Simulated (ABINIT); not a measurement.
# One-shot and iterated GW across 6 crystals

How far do iterated schemes move the gap beyond G0W0, and is the step the same for all crystals?

Gaps and energies not marked as measured are computed: ABINIT 10.8.3, plane waves, norm-conserving files.

**1. Method**

Loops that did not settle are left out of this table. Each loop was run until the gap settled to 0.01 to 0.02 eV. evGW0 updates the levels in G alone, evGW those in G and W, QSGW levels and orbitals. Where a scheme ran at other bands or cutoff, its change from its own G0W0 step is added to the G0W0 column.

One of the inputs, for TiO2 (Rutile):

```
acell 3*1.0 Angstrom
rprim 
  4.592200000000 0.000000000000 0.000000000000
  0.000000000000 4.592200000000 0.000000000000
  0.000000000000 0.000000000000 2.957400000000
ntypat 2
znucl 22 8
natom 6
typat 1 1 2 2 2 2
xred 
  0.000000000000 0.000000000000 0.000000000000
  0.500000000000 0.500000000000 0.500000000000
  0.304960000000 0.304960000000 0.000000000000
  0.195040000000 0.804960000000 0.500000000000
  0.695040000000 0.695040000000 0.000000000000
  0.804960000000 0.195040000000 0.500000000000
pp_dirpath "pseudos"
pseudos "Ti.upf, O.upf"
ecut 38
ngkpt 2 2 4
nshiftk 1
shiftk 0 0 0
kptopt 1
chksymbreak 0
istwfk *1
occopt 1
irdwfk 1
optdriver 4
nband 109
gwcalctyp 0
ecutsigx 38
symsigma 1
nkptgw 6
kptgw 
  0.0000000000 0.0000000000 0.0000000000
  0.5000000000 0.0000000000 0.0000000000
  0.5000000000 0.5000000000 0.0000000000
  0.0000000000 0.0000000000 0.5000000000
  0.5000000000 0.0000000000 0.5000000000
  0.5000000000 0.5000000000 0.5000000000
bdgw 
  22 26
  23 26
  23 26
  23 26
  23 26
  23 26
ecuteps 3.9
irdscr 1
ppmodel 1
indata_prefix "in"
outdata_prefix "out"
tmpdata_prefix "tmp"
```

**2. The crystals**

| crystal | space group | atoms | Å³/atom | start | mesh | bands | screening cutoff (eV) |
| --- | --- | --- | --- | --- | --- | --- | --- |
| TiO2 (Rutile) | P4_2/mnm | 6 | 10.4 | LDA | 2×2×4 | 109 | 106.1 |
| Cs2KYF6 (Fm-3m) | Fm-3m | 10 | 21.1 | PBEsol | 2×2×2 | 235 | 130.6 |
| BaTiO3 (Pm-3m) | Pm-3m | 5 | 12.9 | LDA | 4×4×4 | 140 | 130.6 |
| NaHO (P4/nmm) | P4/nmm | 6 | 10.4 | LDA | 2×2×4 | 57 | 106.1 |
| Cs2Se (R-3m) | R-3m | 3 | 50.3 | LDA | 2×2×2 | 120 | 106.1 |
| YOF (P4/nmm) | P4/nmm | 6 | 13.3 | LDA | 4×4×2 | 98 | 130.6 |

**3. Gaps on the mesh**

In eV.

```csv
crystal,start,G0W0,evGW0,evGW
TiO2 (Rutile),1.84,3.29,3.58,4.07
Cs2KYF6 (Fm-3m),6.59,9.65,10.14,10.97
BaTiO3 (Pm-3m),1.71,3.29,3.62,4.34
NaHO (P4/nmm),3.19,6.17,6.64,7.62
Cs2Se (R-3m),1.54,2.48,2.61,2.93
YOF (P4/nmm),4.82,6.64,6.88,7.38
```

**4. Differences**

```csv
treatment,crystals,mean change from G0W0 (eV),least,most,mean change (% of the gap)
evGW0,6,+0.33,+0.13,+0.49,+7
evGW,6,+0.97,+0.44,+1.45,+20
```

**5. Outcome**

| Quantity | Value |
| --- | --- |
| crystals | 6 |
| nearest to G0W0 | evGW0, +0.33 eV on average |
| farthest from G0W0 | evGW, +0.97 eV on average |

**Reading.** Against G0W0 the mean changes are +0.33 eV (evGW0) and +0.97 eV (evGW). Updating W usually weakens the screening, since the gap it sees is wider. Relative to its gap, BaTiO3 (Pm-3m) responds most to evGW: +1.05 eV on 3.29 eV. Vertex terms are left out. In the updated screening the q = 0 part is built from Kohn-Sham bands under a rigid shift, the other q from the quasiparticle levels. For BaTiO3, Cs2KYF6, Cs2Se and YOF: the many-body steps are scalar-relativistic: spin-orbit coupling is not in them. For BaTiO3: this is the ideal cubic cell; many perovskites, halides above all, are cubic only on average, and local tilts or off-centring can widen the gap.

Measured cost of this study's runs, whether or not they are used above (ABINIT), on shared hosts:

| run | level | formula | atoms | k-mesh | cutoff | bands | screening cutoff | frequencies | hardware | runs | wall time |
| --- | --- | --- | --- | --- | --- | --- | --- | --- | --- | --- | --- |
| SCF | LDA | YOF | 6 | 6×6×4 | 36 Ha | – | – | – | 4 MPI ranks of Arm Neoverse V2 | 1 | 55 s |
| bands | LDA | YOF | 6 | – | 36 Ha | – | – | – | 4 MPI ranks of Arm Neoverse V2 | 1 | 66 s |
| states at fixed density | LDA | YOF | 6 | 4×4×2 | 36 Ha | 106 | – | – | 4 MPI ranks of Arm Neoverse V2 | 1 | 44 s |
| screening | LDA | YOF | 6 | 4×4×2 | 36 Ha | 98 | 4.8 Ha | plasmon pole | 4 MPI ranks of Arm Neoverse V2 | 1 | 76 s |
| G0W0 self-energy | LDA | YOF | 6 | 4×4×2 | 36 Ha | 98 | 4.8 Ha | plasmon pole | 4 MPI ranks of Arm Neoverse V2 | 1 | 13 s |
| evGW0 self-energy, one cycle | LDA | YOF | 6 | 4×4×2 | 36 Ha | 98 | 4.8 Ha | plasmon pole | 4 MPI ranks of Arm Neoverse V2 | 3 | 5 min each |
| screening, one cycle | LDA | YOF | 6 | 4×4×2 | 36 Ha | 98 | 4.8 Ha | plasmon pole | 4 MPI ranks of Arm Neoverse V2 | 6 | 25 to 55 s each |
| evGW self-energy, one cycle | LDA | YOF | 6 | 4×4×2 | 36 Ha | 98 | 4.8 Ha | plasmon pole | 4 MPI ranks of Arm Neoverse V2 | 3 | 5 to 5.2 min each |
| SCF | LDA | Cs2Se; TiO2 | 3 to 6 | 4×4×4 to 4×4×8 | 38 Ha to 48 Ha | – | – | – | 4 MPI ranks of Arm Neoverse V1 | 2 | 65 s to 2 min each |
| states at fixed density | LDA | Cs2Se; TiO2 | 3 to 6 | 2×2×2 to 2×2×4 | 38 Ha to 48 Ha | 119 to 132 | – | – | 4 MPI ranks of Arm Neoverse V1 | 2 | 46 to 94 s each |
| screening | LDA | Cs2Se; TiO2 | 3 to 6 | 2×2×2 to 2×2×4 | 38 Ha to 48 Ha | 109 to 120 | 3.9 Ha | plasmon pole | 4 MPI ranks of Arm Neoverse V1 | 2 | 41 to 44 s each |
| G0W0 self-energy | LDA | Cs2Se; TiO2 | 3 to 6 | 2×2×2 to 2×2×4 | 38 Ha to 48 Ha | 109 to 120 | 3.9 Ha | plasmon pole | 4 MPI ranks of Arm Neoverse V1 | 2 | 14 to 15 s each |
| evGW0 self-energy, one cycle | LDA | Cs2Se; TiO2 | 3 to 6 | 2×2×2 to 2×2×4 | 38 Ha to 48 Ha | 109 to 120 | 3.9 Ha | plasmon pole | 4 MPI ranks of Arm Neoverse V1 | 6 | 74 to 87 s each |
| screening, one cycle | LDA | Cs2Se; TiO2 | 3 to 6 | 2×2×2 to 2×2×4 | 38 Ha to 48 Ha | 109 to 120 | 3.9 Ha | plasmon pole | 4 MPI ranks of Arm Neoverse V1 | 12 | 16 to 30 s each |
| evGW self-energy, one cycle | LDA | Cs2Se; TiO2 | 3 to 6 | 2×2×2 to 2×2×4 | 38 Ha to 48 Ha | 109 to 120 | 3.9 Ha | plasmon pole | 4 MPI ranks of Arm Neoverse V1 | 6 | 75 to 87 s each |
| SCF | LDA | NaHO | 6 | 6×6×6 | 38 Ha | – | – | – | 4 MPI ranks of Intel Xeon Platinum 8259CL at 2.50GHz (Skylake/Cascade Lake) | 1 | 70 s |
| bands | LDA | NaHO | 6 | – | 38 Ha | – | – | – | 4 MPI ranks of Intel Xeon Platinum 8259CL at 2.50GHz (Skylake/Cascade Lake) | 1 | 44 s |
| states at fixed density | LDA | NaHO | 6 | 2×2×4 | 38 Ha | 61 | – | – | 4 MPI ranks of Intel Xeon Platinum 8259CL at 2.50GHz (Skylake/Cascade Lake) | 1 | 30 s |
| screening | LDA | NaHO | 6 | 2×2×4 | 38 Ha | 57 | 3.9 Ha | plasmon pole | 4 MPI ranks of Intel Xeon Platinum 8259CL at 2.50GHz (Skylake/Cascade Lake) | 1 | 28 s |
| G0W0 self-energy | LDA | NaHO | 6 | 2×2×4 | 38 Ha | 57 | 3.9 Ha | plasmon pole | 4 MPI ranks of Intel Xeon Platinum 8259CL at 2.50GHz (Skylake/Cascade Lake) | 1 | 7 s |
| evGW0 self-energy, one cycle | LDA | NaHO | 6 | 2×2×4 | 38 Ha | 57 | 3.9 Ha | plasmon pole | 4 MPI ranks of Intel Xeon Platinum 8259CL at 2.50GHz (Skylake/Cascade Lake) | 3 | 73 to 80 s each |
| screening, one cycle | LDA | NaHO | 6 | 2×2×4 | 38 Ha | 57 | 3.9 Ha | plasmon pole | 4 MPI ranks of Intel Xeon Platinum 8259CL at 2.50GHz (Skylake/Cascade Lake) | 8 | 8.8 to 21 s each |
| evGW self-energy, one cycle | LDA | NaHO | 6 | 2×2×4 | 38 Ha | 57 | 3.9 Ha | plasmon pole | 4 MPI ranks of Intel Xeon Platinum 8259CL at 2.50GHz (Skylake/Cascade Lake) | 4 | 72 to 73 s each |
| SCF | LDA | BaTiO3 | 5 | 6×6×6 | 38 Ha | – | – | – | 8 MPI ranks of Arm Neoverse V1 | 1 | 24 s |
| bands | LDA | BaTiO3 | 5 | – | 38 Ha | – | – | – | 8 MPI ranks of Arm Neoverse V1 | 1 | 24 s |
| states at fixed density | LDA | BaTiO3 | 5 | 4×4×4 | 38 Ha | 148 | – | – | 8 MPI ranks of Arm Neoverse V1 | 1 | 2.7 min |
| screening | LDA | BaTiO3 | 5 | 4×4×4 | 38 Ha | 140 | 4.8 Ha | plasmon pole | 8 MPI ranks of Arm Neoverse V1 | 1 | 54 s |
| G0W0 self-energy | LDA | BaTiO3 | 5 | 4×4×4 | 38 Ha | 140 | 4.8 Ha | plasmon pole | 8 MPI ranks of Arm Neoverse V1 | 1 | 17 s |
| evGW0 self-energy, one cycle | LDA | BaTiO3 | 5 | 4×4×4 | 38 Ha | 140 | 4.8 Ha | plasmon pole | 8 MPI ranks of Arm Neoverse V1 | 3 | 9.3 to 9.4 min each |
| screening, one cycle | LDA | BaTiO3 | 5 | 4×4×4 | 38 Ha | 140 | 4.8 Ha | plasmon pole | 8 MPI ranks of Arm Neoverse V1 | 8 | 15 to 40 s each |
| evGW self-energy, one cycle | LDA | BaTiO3 | 5 | 4×4×4 | 38 Ha | 140 | 4.8 Ha | plasmon pole | 8 MPI ranks of Arm Neoverse V1 | 4 | 9.3 to 9.4 min each |
| SCF | PBEsol | Cs2KYF6 | 10 | 4×4×4 | 36 Ha | – | – | – | 4 MPI ranks of Arm Neoverse V1 | 1 | 2 min |
| states at fixed density | PBEsol | Cs2KYF6 | 10 | 2×2×2 | 36 Ha | 257 | – | – | 3 MPI ranks of Arm Neoverse V1 | 1 | 5 min |
| screening | PBEsol | Cs2KYF6 | 10 | 2×2×2 | 36 Ha | 235 | 4.8 Ha | plasmon pole | 4 MPI ranks of Arm Neoverse V1 | 1 | 4 min |
| G0W0 self-energy | PBEsol | Cs2KYF6 | 10 | 2×2×2 | 36 Ha | 235 | 4.8 Ha | plasmon pole | 4 MPI ranks of Arm Neoverse V1 | 1 | 36 s |
| evGW0 self-energy, one cycle | PBEsol | Cs2KYF6 | 10 | 2×2×2 | 36 Ha | 235 | 4.8 Ha | plasmon pole | 4 MPI ranks of Arm Neoverse V1 | 3 | 13 min each |
| screening, one cycle | PBEsol | Cs2KYF6 | 10 | 2×2×2 | 36 Ha | 235 | 4.8 Ha | plasmon pole | 4 MPI ranks of Arm Neoverse V1 | 8 | 58 s to 2.4 min each |
| evGW self-energy, one cycle | PBEsol | Cs2KYF6 | 10 | 2×2×2 | 36 Ha | 235 | 4.8 Ha | plasmon pole | 4 MPI ranks of Arm Neoverse V1 | 4 | 13 min each |
| bands | LDA | TiO2 | 6 | – | 38 Ha | – | – | – | 4 MPI ranks of Arm Neoverse V1 | 1 | 53 s |

Each time is that of one step. Some steps read the files of earlier runs, which need not all be listed here.

[Logs are printed without paths, hosts, clocks, repeated set-up lines and the standing remarks that a program may print on its own settings, such as how far it seeks lower states.]

[Left out beforehand: crystals with runaway screening, known faults of the files or negative or very small gaps, and measured values struck by readers.]

[Hosts, paths, dates, database ids (printed as entryN), source tags and the programs' standing remarks are cut or masked in the printed files.]
